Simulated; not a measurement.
CdH2SO sheet (P3m1):

```
CELL_PARAMETERS angstrom
3.92488 0.00000 0.00000
-1.96244 3.39905 0.00000
0.00000 0.00000 33.00555
ATOMIC_POSITIONS crystal
Cd 0.33333 0.66667 0.29985
S 0.00000 0.00000 0.33946
O 0.66667 0.33333 0.26877
H 0.00000 0.00000 0.38037
H 0.66667 0.33333 0.23931
```

Question: How large are the leading components of χ(2) far below the gap, by density functional theory with PBE, without spin-orbit coupling?

Answer: By program:

```tsv
component	unnamed code, PBE, with local fields (nm·pm/V)
xxy	11.5
xxz	2.4
yyy	11.5
yyz	2.4
zzz	0.1
```

Sizes are given without sign. The space group P3m1 has no centre of inversion. A semilocal gap that is too small makes χ(2) too large.

Cells made by substitution are models, which may or may not match a known phase.

Wall times of the underlying runs (PBE, CdH2SO, 5 atoms, k-mesh 8×8×1, cutoff 420 eV), all on 4 threads of Intel Xeon Platinum 8488C (Sapphire Rapids), shared host:

| run | wall time |
| --- | --- |
| cell relaxation | 14 s |
| SCF and bands | 8.4 s |
| dielectric response | 2.3 min |

[Logs are printed without paths, hosts, clocks, repeated set-up lines and the standing remarks that a program may print on its own settings, such as how far it seeks lower states.]
